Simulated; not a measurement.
# Preparing KPF6 (R-3) as a host crystal, part 2 of 3

Aim: the runs on the perfect crystal KPF6 (R-3) that a defect calculation needs first.

Plane-wave PAW DFT, PBEsol; single point of the host's primitive cell on a dense mesh (the session's first sound run).

So far: The starting structure; Primitive cell on a dense mesh; Self-consistent run.

### 4. Defect free supercell relaxed from its symmetric sites

This cell, the one that will hold the defects, is built from the relaxed host. Its coarser k-points can move the atoms a little, so it is relaxed from the symmetric sites, as the reference for the test of stability.

This step: plane-wave PAW DFT, PBEsol; relaxation of the defect-free supercell from its symmetric sites.

Contents of pristine.symmetric/input.yaml:

```yaml
crystal:
  lattice:
    - [7.3058856063, 4.2180550215, 4.7173913795]
    - [-7.3058856063, 4.2180550215, 4.7173913795]
    - [0.0, -8.436110043, 4.7173913795]
  atoms:
    - { symbol: K, position: [0.25, 0.25, 0.25] }
    - { symbol: P, position: [0.0, 0.0, 0.0] }
    - { symbol: F, position: [0.1244975272, 0.4625153881, 0.1134198996] }
    - { symbol: F, position: [0.1134198996, 0.1244975272, 0.4625153881] }
    - { symbol: F, position: [0.0374846119, 0.3865801004, 0.3755024728] }
    - { symbol: F, position: [0.3865801004, 0.3755024728, 0.0374846119] }
    - { symbol: F, position: [0.3755024728, 0.0374846119, 0.3865801004] }
    - { symbol: F, position: [0.4625153881, 0.1134198996, 0.1244975272] }
    - { symbol: K, position: [0.25, 0.25, 0.75] }
    - { symbol: P, position: [0.0, 0.0, 0.5] }
    - { symbol: F, position: [0.1244975272, 0.4625153881, 0.6134198996] }
    - { symbol: F, position: [0.1134198996, 0.1244975272, 0.9625153881] }
    - { symbol: F, position: [0.0374846119, 0.3865801004, 0.8755024728] }
    - { symbol: F, position: [0.3865801004, 0.3755024728, 0.5374846119] }
    - { symbol: F, position: [0.3755024728, 0.0374846119, 0.8865801004] }
    - { symbol: F, position: [0.4625153881, 0.1134198996, 0.6244975272] }
    - { symbol: K, position: [0.25, 0.75, 0.25] }
    - { symbol: P, position: [0.0, 0.5, 0.0] }
    - { symbol: F, position: [0.1244975272, 0.9625153881, 0.1134198996] }
    - { symbol: F, position: [0.1134198996, 0.6244975272, 0.4625153881] }
    - { symbol: F, position: [0.0374846119, 0.8865801004, 0.3755024728] }
    - { symbol: F, position: [0.3865801004, 0.8755024728, 0.0374846119] }
    - { symbol: F, position: [0.3755024728, 0.5374846119, 0.3865801004] }
    - { symbol: F, position: [0.4625153881, 0.6134198996, 0.1244975272] }
    - { symbol: K, position: [0.25, 0.75, 0.75] }
    - { symbol: P, position: [0.0, 0.5, 0.5] }
    - { symbol: F, position: [0.1244975272, 0.9625153881, 0.6134198996] }
    - { symbol: F, position: [0.1134198996, 0.6244975272, 0.9625153881] }
    - { symbol: F, position: [0.0374846119, 0.8865801004, 0.8755024728] }
    - { symbol: F, position: [0.3865801004, 0.8755024728, 0.5374846119] }
    - { symbol: F, position: [0.3755024728, 0.5374846119, 0.8865801004] }
    - { symbol: F, position: [0.4625153881, 0.6134198996, 0.6244975272] }
    - { symbol: K, position: [0.75, 0.25, 0.25] }
    - { symbol: P, position: [0.5, 0.0, 0.0] }
    - { symbol: F, position: [0.6244975272, 0.4625153881, 0.1134198996] }
    - { symbol: F, position: [0.6134198996, 0.1244975272, 0.4625153881] }
    - { symbol: F, position: [0.5374846119, 0.3865801004, 0.3755024728] }
    - { symbol: F, position: [0.8865801004, 0.3755024728, 0.0374846119] }
    - { symbol: F, position: [0.8755024728, 0.0374846119, 0.3865801004] }
    - { symbol: F, position: [0.9625153881, 0.1134198996, 0.1244975272] }
    - { symbol: K, position: [0.75, 0.25, 0.75] }
    - { symbol: P, position: [0.5, 0.0, 0.5] }
    - { symbol: F, position: [0.6244975272, 0.4625153881, 0.6134198996] }
    - { symbol: F, position: [0.6134198996, 0.1244975272, 0.9625153881] }
    - { symbol: F, position: [0.5374846119, 0.3865801004, 0.8755024728] }
    - { symbol: F, position: [0.8865801004, 0.3755024728, 0.5374846119] }
    - { symbol: F, position: [0.8755024728, 0.0374846119, 0.8865801004] }
    - { symbol: F, position: [0.9625153881, 0.1134198996, 0.6244975272] }
    - { symbol: K, position: [0.75, 0.75, 0.25] }
    - { symbol: P, position: [0.5, 0.5, 0.0] }
    - { symbol: F, position: [0.6244975272, 0.9625153881, 0.1134198996] }
    - { symbol: F, position: [0.6134198996, 0.6244975272, 0.4625153881] }
    - { symbol: F, position: [0.5374846119, 0.8865801004, 0.3755024728] }
    - { symbol: F, position: [0.8865801004, 0.8755024728, 0.0374846119] }
    - { symbol: F, position: [0.8755024728, 0.5374846119, 0.3865801004] }
    - { symbol: F, position: [0.9625153881, 0.6134198996, 0.1244975272] }
    - { symbol: K, position: [0.75, 0.75, 0.75] }
    - { symbol: P, position: [0.5, 0.5, 0.5] }
    - { symbol: F, position: [0.6244975272, 0.9625153881, 0.6134198996] }
    - { symbol: F, position: [0.6134198996, 0.6244975272, 0.9625153881] }
    - { symbol: F, position: [0.5374846119, 0.8865801004, 0.8755024728] }
    - { symbol: F, position: [0.8865801004, 0.8755024728, 0.5374846119] }
    - { symbol: F, position: [0.8755024728, 0.5374846119, 0.8865801004] }
    - { symbol: F, position: [0.9625153881, 0.6134198996, 0.6244975272] }
basis:
  ecutwfc: 340
  xc_grid: 2
hamiltonian:
  xc: pbesol
kpoints:
  mp_grid: { grid: [1, 1, 1] }
scf:
  occupations: { method: fermi_dirac, width: 0.01 }
  max_iter: 80
output:
  forces: true
relax:
  f_tol: 0.01
  max_steps: 60
  escape_saddle: false
checkpoint:
  write: "../pristine.symmetric.run"
  compress: false
  write_wavefunctions: false
  write_every: 100000
```

Started as:

```bash
$ dft run input.yaml --threads 4 --pin off --max-ram 7536MiB --backend cpu --events-out ev --progress --plain --runs-dir out
```

Numbers of over 12 decimals in the logs are rounded to 6 here.

The program printed:

```text
[... repeated set-up lines and file paths are left out, and long positions are rounded to six places ...]
[...]
Crystal: 64 atoms, lattice volume = 872.245 Å³
Basis set: ecut = 340 eV, 12393 PW (Γ), exchange–correlation on 120×120×120 points (8 copies of the dense FFT grid, shifted against one another)
Bands: 288, of which v1, the nominal top of the filled ones, is band 224 counted from 1 (223 counted from 0)
Symmetry: 48 space group operations
[...]
k-points: 1
[...]
SCF iter   1: F=—  HF=-56510.112296 eV  |F-HF|=—  |Δ(HF+E_count)|=         —  Δρ=2.04e-2  dr2=1.42e0  ethr=1.77e-3  ⟨swp⟩=9.0  Hψ=1564  notcnv=0  defer=33
[...]
SCF iter   6: F=-56509.674551 eV  HF=-56509.674551 eV  |F-HF|=1.08e-7  |Δ(HF+E_count)|=   3.18e-6  Δρ=5.88e-6  dr2=2.32e-7  ethr=5.58e-10  ⟨swp⟩=4.0  Hψ=905  notcnv=0
SCF 1 converged in 6 iterations: F = -56509.674551 eV  dr2 = 2.32e-7
[...]
relax step   1: F+E_penalty+E_count = -56509.67455117 eV  Δ(F+E_penalty+E_count) = +0.000e0 eV  max|allowed force component| = 3.107e-3 eV/Å  Δτ_max = 0.0000 Å  (6 SCF iters, dr2 threshold 2.50e-6 eV, accepted)
[...]
iter 1 solved again at ethr=6.01e-11 eV; its pass at ethr=3.10e-3 eV (dr2=2.69e-7 eV) is discarded
[...]
SCF iter   3: F=-56509.674551 eV  HF=-56509.674551 eV  |F-HF|=2.99e-8  |Δ(HF+E_count)|=   6.45e-8  Δρ=1.52e-6  dr2=2.50e-8  ethr=1.84e-11  ⟨swp⟩=2.0  Hψ=845  notcnv=0
SCF 2 converged in 3 iterations: F = -56509.674551 eV  dr2 = 2.50e-8
relax step   2: F+E_penalty+E_count = -56509.67455123 eV  Δ(F+E_penalty+E_count) = -5.777e-8 eV  max|allowed force component| = 3.082e-3 eV/Å  Δτ_max = 0.0000 Å  (3 SCF iters, accepted)
SCF converged after 3 iterations
Free energy (F): -56509.674551 eV
[...]
Internal energy: -56509.674551 eV  (E = F + TS)
E sigma→0 (E₀):  -56509.674551 eV
Fermi energy:    4.106962 eV
[...]
--- Forces (eV/Å), atoms counted from 1 ---
  atom   1  K      0.00000000    -0.00000000     0.00000000
  atom   2  P     -0.00000000     0.00000000    -0.00000000
  atom   3  F     -0.00212775     0.00233041    -0.00051825
  atom   4  F     -0.00095432    -0.00300789    -0.00051825
  atom   5  F     -0.00308207    -0.00067748     0.00051825
  atom   6  F      0.00095432     0.00300789     0.00051825
  atom   7  F      0.00212775    -0.00233041     0.00051825
  atom   8  F      0.00308207     0.00067748    -0.00051825
  atom   9  K      0.00000000    -0.00000000     0.00000000
  atom  10  P     -0.00000000     0.00000000    -0.00000000
  atom  11  F     -0.00212775     0.00233041    -0.00051825
  atom  12  F     -0.00095432    -0.00300789    -0.00051825
  atom  13  F     -0.00308207    -0.00067748     0.00051825
  atom  14  F      0.00095432     0.00300789     0.00051825
  atom  15  F      0.00212775    -0.00233041     0.00051825
  atom  16  F      0.00308207     0.00067748    -0.00051825
  atom  17  K      0.00000000    -0.00000000    -0.00000000
  atom  18  P      0.00000000     0.00000000     0.00000000
  atom  19  F     -0.00212775     0.00233041    -0.00051825
  atom  20  F     -0.00095432    -0.00300789    -0.00051825
  atom  21  F     -0.00308207    -0.00067748     0.00051825
  atom  22  F      0.00095432     0.00300789     0.00051825
  atom  23  F      0.00212775    -0.00233041     0.00051825
  atom  24  F      0.00308207     0.00067748    -0.00051825
  atom  25  K     -0.00000000    -0.00000000    -0.00000000
  atom  26  P     -0.00000000    -0.00000000     0.00000000
  atom  27  F     -0.00212775     0.00233041    -0.00051825
  atom  28  F     -0.00095432    -0.00300789    -0.00051825
  atom  29  F     -0.00308207    -0.00067748     0.00051825
  atom  30  F      0.00095432     0.00300789     0.00051825
  atom  31  F      0.00212775    -0.00233041     0.00051825
  atom  32  F      0.00308207     0.00067748    -0.00051825
  atom  33  K      0.00000000    -0.00000000     0.00000000
  atom  34  P      0.00000000    -0.00000000    -0.00000000
  atom  35  F     -0.00212775     0.00233041    -0.00051825
  atom  36  F     -0.00095432    -0.00300789    -0.00051825
  atom  37  F     -0.00308207    -0.00067748     0.00051825
  atom  38  F      0.00095432     0.00300789     0.00051825
  atom  39  F      0.00212775    -0.00233041     0.00051825
  atom  40  F      0.00308207     0.00067748    -0.00051825
[...]
atom  53  F     -0.00308207    -0.00067748     0.00051825
  atom  54  F      0.00095432     0.00300789     0.00051825
  atom  55  F      0.00212775    -0.00233041     0.00051825
  atom  56  F      0.00308207     0.00067748    -0.00051825
  atom  57  K      0.00000000     0.00000000    -0.00000000
  atom  58  P     -0.00000000     0.00000000     0.00000000
  atom  59  F     -0.00212775     0.00233041    -0.00051825
  atom  60  F     -0.00095432    -0.00300789    -0.00051825
  atom  61  F     -0.00308207    -0.00067748     0.00051825
  atom  62  F      0.00095432     0.00300789     0.00051825
  atom  63  F      0.00212775    -0.00233041     0.00051825
  atom  64  F      0.00308207     0.00067748    -0.00051825
  max |Σ_I F_I| component: 4.77e-18 eV/Å
--- Relaxed structure (2 steps of the walk, 2 accepted, 0 SCFs on fresh bases) ---
  F+E_penalty+E_count = -56509.67455123 eV   max|allowed force component| = 3.082e-3 eV/Å
  atoms:
    - { symbol: K, position: [0.250000, 0.250000, 0.250000] }
    - { symbol: P, position: [0.0, 0.0, 0.0] }
    - { symbol: F, position: [0.124498, 0.462515, 0.113420] }
    - { symbol: F, position: [0.1134198996, 0.1244975272, 0.462515] }
    - { symbol: F, position: [0.037485, 0.386580, 0.375502] }
    - { symbol: F, position: [0.3865801004, 0.375502, 0.037485] }
    - { symbol: F, position: [0.375502, 0.037485, 0.3865801004] }
    - { symbol: F, position: [0.462515, 0.113420, 0.1244975272] }
    - { symbol: K, position: [0.25, 0.25, 0.750000] }
    - { symbol: P, position: [0.0, 0.0, 0.5] }
    - { symbol: F, position: [0.124498, 0.4625153881, 0.6134198996] }
    - { symbol: F, position: [0.113420, 0.124498, 0.962515] }
    - { symbol: F, position: [0.037485, 0.386580, 0.875502] }
    - { symbol: F, position: [0.386580, 0.375502, 0.537485] }
    - { symbol: F, position: [0.375502, 0.037485, 0.8865801004] }
    - { symbol: F, position: [0.462515, 0.113420, 0.6244975272] }
    - { symbol: K, position: [0.250000, 0.750000, 0.250000] }
    - { symbol: P, position: [2.7755575615628914e-17, 0.5, 0.0] }
    - { symbol: F, position: [0.124498, 0.962515, 0.113420] }
    - { symbol: F, position: [0.113420, 0.6244975272, 0.462515] }
    - { symbol: F, position: [0.037485, 0.8865801004, 0.375502] }
    - { symbol: F, position: [0.386580, 0.875502, 0.037485] }
    - { symbol: F, position: [0.375502, 0.537485, 0.386580] }
    - { symbol: F, position: [0.462515, 0.613420, 0.124498] }
    - { symbol: K, position: [0.25, 0.75, 0.750000] }
    - { symbol: P, position: [0.0, 0.5, 0.5] }
    - { symbol: F, position: [0.124498, 0.962515, 0.613420] }
    - { symbol: F, position: [0.113420, 0.624498, 0.962515] }
    - { symbol: F, position: [0.037485, 0.886580, 0.875502] }
    - { symbol: F, position: [0.386580, 0.875502, 0.537485] }
    - { symbol: F, position: [0.3755024728, 0.5374846119, 0.8865801004] }
    - { symbol: F, position: [0.462515, 0.613420, 0.624498] }
    - { symbol: K, position: [0.750000, 0.250000, 0.250000] }
    - { symbol: P, position: [0.5, 2.7755575615628914e-17, 0.0] }
    - { symbol: F, position: [0.6244975272, 0.4625153881, 0.113420] }
    - { symbol: F, position: [0.6134198996, 0.124498, 0.4625153881] }
    - { symbol: F, position: [0.537485, 0.386580, 0.375502] }
    - { symbol: F, position: [0.886580, 0.375502, 0.037485] }
    - { symbol: F, position: [0.875502, 0.037485, 0.386580] }
    - { symbol: F, position: [0.962515, 0.113420, 0.124498] }
    - { symbol: K, position: [0.75, 0.25, 0.750000] }
    - { symbol: P, position: [0.5, 0.0, 0.5] }
    - { symbol: F, position: [0.624498, 0.462515, 0.613420] }
    - { symbol: F, position: [0.613420, 0.124498, 0.962515] }
    - { symbol: F, position: [0.537485, 0.386580, 0.875502] }
    - { symbol: F, position: [0.8865801004, 0.3755024728, 0.5374846119] }
    - { symbol: F, position: [0.875502, 0.037485, 0.886580] }
    - { symbol: F, position: [0.962515, 0.113420, 0.624498] }
    - { symbol: K, position: [0.750000, 0.750000, 0.250000] }
    - { symbol: P, position: [0.5, 0.5, 0.0] }
    - { symbol: F, position: [0.624498, 0.962515, 0.113420] }
    - { symbol: F, position: [0.613420, 0.6244975272, 0.462515] }
    - { symbol: F, position: [0.537485, 0.886580, 0.375502] }
    - { symbol: F, position: [0.886580, 0.875502, 0.037485] }
    - { symbol: F, position: [0.875502, 0.537485, 0.386580] }
    - { symbol: F, position: [0.962515, 0.613420, 0.124498] }
    - { symbol: K, position: [0.750000, 0.750000, 0.750000] }
    - { symbol: P, position: [0.500000, 0.500000, 0.500000] }
    - { symbol: F, position: [0.624498, 0.962515, 0.613420] }
    - { symbol: F, position: [0.613420, 0.624498, 0.962515] }
    - { symbol: F, position: [0.537485, 0.886580, 0.875502] }
    - { symbol: F, position: [0.886580, 0.875502, 0.537485] }
    - { symbol: F, position: [0.875502, 0.537485, 0.886580] }
    - { symbol: F, position: [0.962515, 0.613420, 0.624498] }
```

Run time: 3 s. Hardware: 4 threads of Intel Xeon 6975P-C (Granite Rapids), shared host; peak memory 0.99 GiB; 10 s of CPU time.

Hardly anything moved in the relaxation; the energy changed by under 0.2 meV an atom.

(Continued in part 3 of 3.)

[Logs are printed without paths, hosts, clocks, repeated set-up lines and the standing remarks that a program may print on its own settings, such as how far it seeks lower states.]

[Hosts, paths, dates, database ids (printed as entryN), source tags and the programs' standing remarks are cut or masked in the printed files.]

[Runs of the host that timed out are not shown.]

[For some hosts the program warned that the k-mesh of the response run may be too coarse for force constants and the static dielectric constant; such warnings are not always shown.]
